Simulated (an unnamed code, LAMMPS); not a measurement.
**How settings change the result for glassy 52SiO2-27Al2O3-10ZnO-10SrO (mol %) (4167 atoms)**

Aim: see how far forces, energy, pressure and gap of glassy 52SiO2-27Al2O3-10ZnO-10SrO (mol %) (4167 atoms) move when the settings change, and what each change costs.

Calculated with the unnamed code; Kohn-Sham DFT, PBE, PAW (set soft_2), localised support functions (medium).

### Step 1. Set-up

The cell holds 4167 atoms: 651 Si, 676 Al, 131 Zn, 131 Sr and 2578 O. Cell: a = 37.281 Å, b = 37.281 Å, c = 37.281 Å, α = 90.0°, β = 90.0°, γ = 90.0°. 4167 atoms (651 Si, 676 Al, 131 Zn, 131 Sr, 2578 O) placed at random at 2.91 g/cm³, melted at 4000 K for 10 ps at fixed volume with the Morse and Coulomb pair potential with partial charges (Pedone, Malavasi, Menziani, Cormack and Segre, J. Phys. Chem. B 110, 11780 (2006)). Quenched from 4000 K to 300 K at 1000 K/ps and fixed volume, held 10 ps at zero pressure, then minimised at fixed cell.

Limits known from the start: The quench rate of 1000 K/ps is many orders above laboratory rates, so the cell is likely richer in defects and strain than a real sample. The network of bonds at the start is that of the classical potential that made the cell, and needn't be the one that DFT or experiment would give. Only the Γ point is sampled, in a cell whose shortest periodic width is 37 Å.

### Step 2. How the cell was made

A classical potential supplies the starting structure, since it reaches far longer times than DFT.

This step: classical MD, Morse and Coulomb pair potential with partial charges (Pedone, Malavasi, Menziani, Cormack and Segre, J. Phys. Chem. B 110, 11780 (2006)) (LAMMPS 22 Jul 2025 - Update 4).

Contents of in.lmp:

```
# melt-quench of Si651Al676Zn131Sr131O2578
units metal
atom_style charge
boundary p p p
region box block 0 38.2075 0 38.2075 0 38.2075
create_box 5 box
mass 1 28.0850   # Si
mass 2 26.9815   # Al
mass 3 65.3800   # Zn
mass 4 87.6200   # Sr
mass 5 15.9990   # O
create_atoms 1 random 651 466883 NULL overlap 1.5 maxtry 2000
create_atoms 2 random 676 466890 NULL overlap 1.5 maxtry 2000
create_atoms 3 random 131 466897 NULL overlap 1.5 maxtry 2000
create_atoms 4 random 131 466904 NULL overlap 1.5 maxtry 2000
create_atoms 5 random 2578 466911 NULL overlap 1.5 maxtry 2000
pair_style hybrid/overlay pedone 5.5 coul/long 8.0
pair_coeff * * coul/long
pair_coeff 1 5 pedone 0.340554 2.006700 2.100000 1   # Si-O
pair_coeff 2 5 pedone 0.361581 1.900442 2.164818 0.9   # Al-O
pair_coeff 3 5 pedone 0.001221 3.150679 2.851850 1   # Zn-O
pair_coeff 4 5 pedone 0.019623 1.886000 3.328330 3   # Sr-O
pair_coeff 5 5 pedone 0.042395 1.379316 3.618701 22   # O-O
set type 1 charge 2.4
set type 2 charge 1.8
set type 3 charge 1.2
set type 4 charge 1.2
set type 5 charge -1.2
kspace_style pppm 1.0e-4
neigh_modify delay 0 every 1 check yes
thermo_style custom step time temp pe press density
thermo_modify norm yes
timestep 0.002
thermo 100
# [... 18 lines left out ...]
thermo 1666
fix md all npt temp 300 300 0.2 iso 0 0 2
run 5000 post no
unfix md
thermo 100
min_style cg
minimize 0 1e-3 2000 20000
write_dump all custom glass.dump id type xs ys zs modify sort id
```

The run is started by

```sh
$ lmp -in in.lmp -log none -nocite
```

Numbers of over 12 decimals in the logs are rounded to 6 here.

What it wrote:

```text
LAMMPS (22 Jul 2025 - Update 4)
Created orthogonal box = (0 0 0) to (38.2075 38.2075 38.2075)
Created 651 atoms
Created 676 atoms
Created 131 atoms
Created 131 atoms
Created 2578 atoms
PPPM initialization ...
  G vector (1/distance) = 0.36784662
  grid = 36 36 36
  estimated relative force accuracy = 0.00011407297
   Step          Time           Temp          PotEng         Press         Density
         0   0              0              1.340588       775576.29      2.9120043
       100   0.2            0             -14.409372     -23802.923      2.9120043
       131   0.262          0             -14.501596     -25935.798      2.9120043
[... 40 lines left out ...]
     11662   23.324         302.92792     -14.693463     -1510.264       3.1268152
     12850   25.7           301.49953     -14.693529      1132.3758      3.1345665
Loop for 5000 steps with 4167 atoms
   Step          Time           Temp          PotEng         Press         Density
     12850   25.7           301.49953     -14.693537      1125.9936      3.1345665
     12883   25.766         301.49953     -14.734306     -1064.4098      3.1345665
Loop for 33 steps with 4167 atoms
Minimization stats:
  Stopping criterion = linesearch alpha is zero
  Energy initial, next-to-last, final =
     -14.6935368862639  -14.7343062587107  -14.7343062587107
  Force two-norm initial, final = 84.098196 1.4438906
  Iterations, force evaluations = 33 92
```

### Step 3. Support functions medium

This cell is solved in support functions at the level medium, which serves as the reference here; no plane-wave run stands beside it.

Contents of input.yaml:

```yaml
crystal:
  lattice:
    - [37.28093, 0.0, 0.0]
    - [0.0, 37.28093, 0.0]
    - [0.0, 0.0, 37.28093]
  atoms:
    - { symbol: Si, position: [0.29292, 0.32079, 0.74706] }
    - { symbol: Si, position: [0.50449, 0.03041, 0.05772] }
    - { symbol: Si, position: [0.21919, 0.28039, 0.74178] }
    - { symbol: Si, position: [0.49968, 0.30565, 0.12737] }
    - { symbol: Si, position: [0.90395, 0.02163, 0.00393] }
    - { symbol: Si, position: [0.82352, 0.73435, 0.82777] }
    - { symbol: Si, position: [0.69212, 0.06198, 0.3983] }
    - { symbol: Si, position: [0.77852, 0.81603, 0.44713] }
    - { symbol: Si, position: [0.89936, 0.26177, 0.5224] }
    - { symbol: Si, position: [0.27096, 0.85485, 0.46131] }
    - { symbol: Si, position: [0.12508, 0.26242, 0.95301] }
    - { symbol: Si, position: [0.17193, 0.57804, 0.43929] }
    - { symbol: Si, position: [0.34735, 0.61284, 0.0821] }
    - { symbol: Si, position: [0.18285, 0.65394, 0.35038] }
    - { symbol: Si, position: [0.96145, 0.63195, 0.15732] }
    - { symbol: Si, position: [0.95868, 0.51285, 0.21251] }
    - { symbol: Si, position: [0.11282, 0.53355, 0.84848] }
    - { symbol: Si, position: [0.9265, 0.14985, 0.1632] }
    - { symbol: Si, position: [0.9156, 0.01277, 0.73406] }
    - { symbol: Si, position: [0.45478, 0.72474, 0.46416] }
    - { symbol: Si, position: [0.8281, 0.67465, 0.16214] }
    - { symbol: Si, position: [0.76323, 0.8426, 0.36863] }
    - { symbol: Si, position: [0.30845, 0.97696, 0.82162] }
    - { symbol: Si, position: [0.67496, 0.01673, 0.54604] }
    - { symbol: Si, position: [0.58576, 0.06655, 0.25368] }
    - { symbol: Si, position: [0.72749, 0.48976, 0.14064] }
    - { symbol: Si, position: [0.56691, 0.91014, 0.44078] }
    - { symbol: Si, position: [0.90932, 0.69276, 0.17163] }
    - { symbol: Si, position: [0.2572, 0.07857, 0.79898] }
    - { symbol: Si, position: [0.06305, 0.97343, 0.34501] }
    - { symbol: Si, position: [0.82587, 0.50092, 0.50312] }
    - { symbol: Si, position: [0.59712, 0.0593, 0.72635] }
    [... 4129 atom lines left out ...]
    - { symbol: O, position: [0.19352, 0.63001, 0.94474] }
    - { symbol: O, position: [0.29289, 0.92695, 0.33623] }
    - { symbol: O, position: [0.54507, 0.81451, 0.26923] }
    - { symbol: O, position: [0.60574, 0.51973, 0.0498] }
    - { symbol: O, position: [0.08498, 0.32718, 0.96529] }
    - { symbol: O, position: [0.63675, 0.59262, 0.93806] }
kpoints:
  mp_grid: { grid: [1, 1, 1] }
hamiltonian:
  xc: pbe
scf:
  occupations: { method: fixed }
  eigensolver: { kind: { support_functions: { accuracy: medium } } }
  mixing: { beta: 0.2 }
  max_iter: 150
output:
  forces: true
  stress: true
  populations: true
  dos:
    method: { smearing: { sigma: 0.15 } }
    de: 0.1
    projected: { site_lists: { Al: [Al], O: [O], Si: [Si], Sr: [Sr], Zn: [Zn] } }
  eigenvalues: true
  write_density: true
  write_potential: true
  volumetric_format: npy
```

The run is started by

```sh
$ dft run input.yaml --threads 32 --pin off --max-ram 143360MiB --backend cuda --events-out ev --progress --plain --runs-dir out
```

What it wrote:

```text
Warning: scf.eigensolver.kind.support_functions: disabling space-group detection — the functions' gradient is summed over unrotated k-points, so no spatial operation reduces the k-mesh or symmetrises the density; time reversal is kept, so that k and −k are solved as one point where they differ and the mesh holds both, and exact exchange and, on two spinor components, a DFT+U term hold to it where the run has them: [...]
Warning: basis.ecutwfc = 464 eV, auto-derived: no grid that the accuracy of the support functions lays serves the files at the lower one that their records recommend; a deck with other species or settings can derive another value
settings of this run that can trade accuracy for cost: scf.eigensolver.kind.support_functions [...]
Engine: dft, aarch64-unknown-linux-gnu
Pseudopotentials: kind: paw
Pseudopotential: Si, paw, valence charge 4, recommended cutoff 420 eV (normal), Si.paw
Pseudopotential: Al, paw, valence charge 3, recommended cutoff 420 eV (normal), Al.paw
Pseudopotential: Zn, paw, valence charge 12, recommended cutoff 420 eV (normal), Zn.paw
Pseudopotential: Sr, paw, valence charge 10, recommended cutoff 420 eV (normal), Sr.paw
Pseudopotential: O, paw, valence charge 6, recommended cutoff 420 eV (normal), O.paw
[... 5 lines on functional and potentials left out ...]
device memory: the entry about to start is reckoned to put 105.9 GiB on a device that reports 182.5 GiB free
GPU FFT provider: cuFFT
GPU libraries: cuBLAS 13.8.1, cuFFT 12.4.0, cuSOLVER 12.3.2
GPU matrix products: emulated (plane waves: as basis.precision tells), large ones in fixed point in workspaces of 1.00 GiB
Crystal: 4167 atoms, lattice volume = 51815.562 Å³
Basis set: ecut = 464 eV, 1175919 PW (Γ), exchange–correlation on 540×540×540 points (8 copies of the dense FFT grid, shifted against one another)
Bands: 13790, of which v1, the nominal top of the filled ones, is band 11491 counted from 1 (11490 counted from 0)
Symmetry: 1 space group operations
k-points: 1
[... 11 lines on functional and potentials left out ...]
Initial density: superposition of atomic densities (chi_scale 0.1, normalization cell, long waves of neutral atoms (reshape's long-wave potential 4.51 eV rms, cloud 2.61 Å wide))
Initial wavefunctions: pseudopotential atomic-orbital guess
GPU buffer pool allocated for 19683000 grid points (all kernels)
Functional: x = pbe(κ = 0.804, μ = 0.219515), c = pbe(β = 0.066725)
SCF iter   1: F=—  HF=-3143255.788562 eV  |F-HF|=—  |Δ(HF+E_count)|=         —  Δρ=1.22e-1  dr2=7.45e3  ethr=1.00e-1
preconditioner: auto → Resta (q_TF=auto, 2.383 Å⁻¹)  ε∞=2.3  [insulator: Δε(μ)=3.664 eV  Ē_g=43.907 eV  n_scr=11752 (ndim 8)  ℏωp=24.6 eV  f_vac=0.032  ε∞_Penn≈1.3]
SCF iter   2: F=—  HF=-3144347.414685 eV  |F-HF|=—  |Δ(HF+E_count)|=    1.09e3  Δρ=7.99e-2  dr2=3.49e3  ethr=3.24e-2
SCF iter   3: F=—  HF=-3144316.839380 eV  |F-HF|=—  |Δ(HF+E_count)|=    3.06e1  Δρ=5.87e-2  dr2=2.07e3  ethr=1.52e-2  κ⁻¹=1.0e0(r=1)
SCF iter   4: F=—  HF=-3143827.951447 eV  |F-HF|=—  |Δ(HF+E_count)|=    4.89e2  Δρ=3.01e-2  dr2=3.40e2  ethr=8.99e-3  κ⁻¹=2.9e-3(r=2)
SCF iter   5: F=—  HF=-3143817.342898 eV  |F-HF|=—  |Δ(HF+E_count)|=    1.06e1  Δρ=2.64e-2  dr2=2.49e2  ethr=1.48e-3  κ⁻¹=1.6e-3(r=3)
SCF iter   6: F=—  HF=-3143788.800485 eV  |F-HF|=—  |Δ(HF+E_count)|=    2.85e1  Δρ=9.79e-3  dr2=4.86e1  ethr=1.08e-3  κ⁻¹=5.4e-5(r=4)
SCF iter   7: F=—  HF=-3143780.475939 eV  |F-HF|=—  |Δ(HF+E_count)|=    8.32e0  Δρ=5.30e-3  dr2=1.11e1  ethr=2.11e-4  κ⁻¹=4.2e-5(r=5)
SCF iter   8: F=—  HF=-3143787.348573 eV  |F-HF|=—  |Δ(HF+E_count)|=    6.87e0  Δρ=4.99e-3  dr2=8.56e0  ethr=4.85e-5  κ⁻¹=7.5e-6(r=6)
SCF iter   9: F=—  HF=-3143786.472341 eV  |F-HF|=—  |Δ(HF+E_count)|=   8.76e-1  Δρ=1.39e-3  dr2=7.18e-1  ethr=3.72e-5  κ⁻¹=2.4e-6(r=7)
SCF iter  10: F=—  HF=-3143786.952627 eV  |F-HF|=—  |Δ(HF+E_count)|=   4.80e-1  Δρ=6.73e-4  dr2=1.45e-1  ethr=3.12e-6  κ⁻¹=2.3e-6(r=7)
SCF iter  11: F=—  HF=-3143787.647329 eV  |F-HF|=—  |Δ(HF+E_count)|=   6.95e-1  Δρ=6.91e-4  dr2=1.60e-1  ethr=6.31e-7  κ⁻¹=3.8e-6(r=7)
SCF iter  12: F=—  HF=-3143787.849468 eV  |F-HF|=—  |Δ(HF+E_count)|=   2.02e-1  Δρ=1.86e-4  dr2=1.90e-2  ethr=6.31e-7  κ⁻¹=4.3e-6(r=7)
SCF iter  13: F=—  HF=-3143788.177824 eV  |F-HF|=—  |Δ(HF+E_count)|=   3.28e-1  Δρ=1.37e-4  dr2=6.29e-3  ethr=8.28e-8  κ⁻¹=4.0e-6(r=7)
SCF iter  14: F=—  HF=-3143788.394129 eV  |F-HF|=—  |Δ(HF+E_count)|=   2.16e-1  Δρ=5.13e-5  dr2=1.30e-3  ethr=2.74e-8  κ⁻¹=2.9e-5(r=7)
SCF iter  15: F=—  HF=-3143788.560581 eV  |F-HF|=—  |Δ(HF+E_count)|=   1.66e-1  Δρ=5.80e-5  dr2=1.10e-3  ethr=5.64e-9  κ⁻¹=1.2e-5(r=7)
SCF iter  16: F=—  HF=-3143788.698303 eV  |F-HF|=—  |Δ(HF+E_count)|=   1.38e-1  Δρ=3.32e-5  dr2=3.94e-4  ethr=4.78e-9  κ⁻¹=4.9e-5(r=7)
SCF iter  17: F=—  HF=-3143788.807955 eV  |F-HF|=—  |Δ(HF+E_count)|=   1.10e-1  Δρ=1.32e-5  dr2=6.62e-5  ethr=1.71e-9  κ⁻¹=2.9e-5(r=7)
SCF iter  18: F=—  HF=-3143788.898662 eV  |F-HF|=—  |Δ(HF+E_count)|=   9.07e-2  Δρ=9.88e-6  dr2=3.87e-5  ethr=2.88e-10  κ⁻¹=1.8e-5(r=7)
SCF iter  19: F=—  HF=-3143788.975577 eV  |F-HF|=—  |Δ(HF+E_count)|=   7.69e-2  Δρ=6.43e-6  dr2=1.60e-5  ethr=1.68e-10  κ⁻¹=3.2e-5(r=7)
SCF iter  20: F=-3143789.041488 eV  HF=-3143789.041487 eV  |F-HF|=2.98e-7  |Δ(HF+E_count)|=   6.59e-2  Δρ=3.53e-6  dr2=6.29e-6  ethr=6.97e-11
SCF 1 converged in 20 iterations: F = -3143790.349534 eV  dr2 = 6.29e-6
  greatest PAW one-centre occupation: 0.994 electrons in one spin orbital (limit 2), on the Zn atom at site 1384 (counted from 0), in its partial waves of l = 2
WARN: The input density's exchange-correlation potential varies sharply where the density is thin. Do not read a vacuum level from v_tot or v_xc, or from such a field of the output density. On a cell that repeats whose density bears no net charge and no dipole along the vacuum's axis use v_es (v_loc + v_h of the components); [...]
output.dos: on the support functions the solved levels are converged up to 6.081 eV from the Fermi level, so that the curves end at 5.217 eV, below the run's highest bands: a larger scf.n_extra_bands or scf.max_iter (beside forces or a stress its default or more) can extend them
SCF converged after 20 iterations
Stability not checked: this state was not tested for a lower state beside it, because the mixer in use, unlike msr1, does not test its closes by its own steps (another_mixer; see scf.mixing.algorithm and scf.lower_state_search)
Free energy (F): -3143790.349534 eV
Harris-Foulkes:  -3143790.349534 eV  (|F-HF|=2.98e-7)
Internal energy: -3143790.349534 eV  (E = F + TS)
E sigma→0 (E₀):  -3143790.349534 eV
Fermi energy:    5.782892 eV
--- Per-component energies (eV) ---
  E_band       = -68349.307211
  E_kinetic    = 557296.351160
  E_local      = -1725189.621245  (includes V_loc(G=0)·N_el)
  E_nonlocal   = 254856.254937
  E_softening  = 1.169267  (part of E_nonlocal)
  E_grid_corr  = -1.009444  (part of E_nonlocal)
  E_hartree    = 663481.235041
  E_xc         = -296456.333596
  E_vxc        = -324426.963659  (∫ρ·V_xc dr)
  E_paw        = -1653226.375907  (= ΣΔE_a)
  E_vpaw       = -157854.541345  (= ΣTr[D̂ρ^β])
  E_aug_tail   = 4.734833  (compensation charges beyond the density's cutoff)
  E_ewald      = -944555.286710
  E_smearing   = -0.000000  (= −TS)
  E_closure    = 0.000000  (closes the sum)
  E_support_correction = -1.308046  (second-order, or where that is not computed along the SCF)
  E_support_correction_error = 1.3e-1  (of E_support_correction; not in F)
  Σ components = -3143790.349534   (vs F -3143790.349534, Δ=0.00e0)
--- Forces (eV/Å), atoms counted from 1 ---
[... 4167 lines of forces left out ...]
  max |Σ_I F_I| component: 2.92e-2 eV/Å
--- Stress (GPa, compression-positive) ---
        8.331449      -0.065130      -0.263514
       -0.065131       8.074630       0.115602
       -0.263514       0.115603       8.564316
  P = ⅓ Tr σ = 8.3235 GPa (83.235 kbar)
--- Band table (eV) ---
[... left out ...]
--- Löwdin populations: 4167 sites ---
  site symbol       q [e]
[... 4167 lines, one an atom, left out ...]
  spilling = 0.011165 (of n_electrons = 22982.000000)
```

Elapsed: 4.3 min, on 1 × NVIDIA GB200 with 32 threads of Arm Neoverse V2, shared host; peak memory 34 GiB.

That memory is the host's; the program planned up to 106 GiB on the GPU. Forces of this run were stored rounded, and per-atom blocks of the log weren't kept.

The program notes that the band table was not solved further than the SCF left it, it switched symmetry off and the exchange-correlation potential is rough where the density is thin.

Read from the output:

| Property | Result |
| --- | --- |
| free energy | -3143790.3495 eV |
| free energy per atom | -754.4493 eV/atom |
| SCF cycles | 20 |
| pressure | 8.323 GPa |
| r.m.s. force component | 0.7897 eV/Å |
| longest force | 4.228 eV/Å |
| Fermi energy | 5.783 eV |
| gap (highest filled to lowest empty level) | 1.385 eV |
| spilling of the projection | 0.01116 |

The r.m.s. force component of 0.79 eV/Å and the pressure of 8.3 GPa set the scale for the differences below.

### Step 4. Functional revPBE

This functional strengthens the gradient correction of exchange, which tends to weaken binding against PBE.

This step: Kohn-Sham DFT, revPBE, PAW (set soft_2), localised support functions (medium) (unnamed code).

input.yaml, the sections that differ from step 3:

```yaml
hamiltonian:
  xc: revpbe
output:
  forces: true
  stress: true
  populations: true
  dos:
    method: { smearing: { sigma: 0.08 } }
    de: 0.1
    projected: { site_lists: { Al: [Al], O: [O], Si: [Si], Sr: [Sr], Zn: [Zn] } }
  eigenvalues: true
# crystal, kpoints, scf: as in step 3
```

What it wrote:

```text
[...]
GPU FFT provider: cuFFT
GPU libraries: cuBLAS 13.8.1, cuFFT 12.4.0, cuSOLVER 12.3.2
[...]
Crystal: 4167 atoms, lattice volume = 51815.562 Å³
Basis set: ecut = 464 eV, 1175919 PW (Γ), exchange–correlation on 540×540×540 points (8 copies of the dense FFT grid, shifted against one another)
Bands: 13790, of which v1, the nominal top of the filled ones, is band 11491 counted from 1 (11490 counted from 0)
Symmetry: 1 space group operations
k-points: 1
[...]
GPU buffer pool allocated for 19683000 grid points (all kernels)
[...]
SCF iter   1: F=—  HF=-3150379.707733 eV  |F-HF|=—  |Δ(HF+E_count)|=         —  Δρ=1.24e-1  dr2=7.61e3  ethr=1.00e-1
[...]
SCF iter  19: F=—  HF=-3150983.596362 eV  |F-HF|=—  |Δ(HF+E_count)|=   7.69e-2  Δρ=6.16e-6  dr2=1.65e-5  ethr=1.77e-10  κ⁻¹=4.8e-5(r=7)
SCF iter  20: F=-3150983.662613 eV  HF=-3150983.662610 eV  |F-HF|=3.41e-6  |Δ(HF+E_count)|=   6.62e-2  Δρ=2.55e-6  dr2=2.75e-6  ethr=7.19e-11
SCF 1 converged in 20 iterations: F = -3150984.959952 eV  dr2 = 2.75e-6
[...]
SCF converged after 20 iterations
[...]
Free energy (F): -3150984.959952 eV
[...]
Internal energy: -3150984.959952 eV  (E = F + TS)
E sigma→0 (E₀):  -3150984.959952 eV
Fermi energy:    5.929427 eV
[...]
Σ components = -3150984.959952   (vs F -3150984.959952, Δ=0.00e0)
--- Forces (eV/Å), atoms counted from 1 ---
[... 4167 lines of forces left out ...]
  max |Σ_I F_I| component: 3.22e-2 eV/Å
--- Stress (GPa, compression-positive) ---
       11.092950      -0.066230      -0.265106
       -0.066231      10.826872       0.111459
       -0.265106       0.111460      11.329103
  P = ⅓ Tr σ = 11.0830 GPa (110.830 kbar)
--- Band table (eV) ---
[... left out ...]
--- Löwdin populations: 4167 sites ---
  site symbol       q [e]
[... 4167 lines, one an atom, left out ...]
  spilling = 0.011117 (of n_electrons = 22982.000000)
```

Run time: 4.3 min. Hardware: 1 × NVIDIA GB200 with 32 threads; peak memory 34 GiB.

That memory is the host's; the program planned up to 106 GiB on the GPU.

Forces differ from the reference by 42 meV/Å r.m.s., 5.4 % of their size; the pressure by +2.8 GPa and the gap by +0.13 eV.

[end of part 1 of 3]

[Logs are printed without paths, hosts, clocks, repeated set-up lines and the standing remarks that a program may print on its own settings, such as how far it seeks lower states.]

[Hosts, paths, dates, database ids (printed as entryN), source tags and the programs' standing remarks are cut or masked in the printed files.]
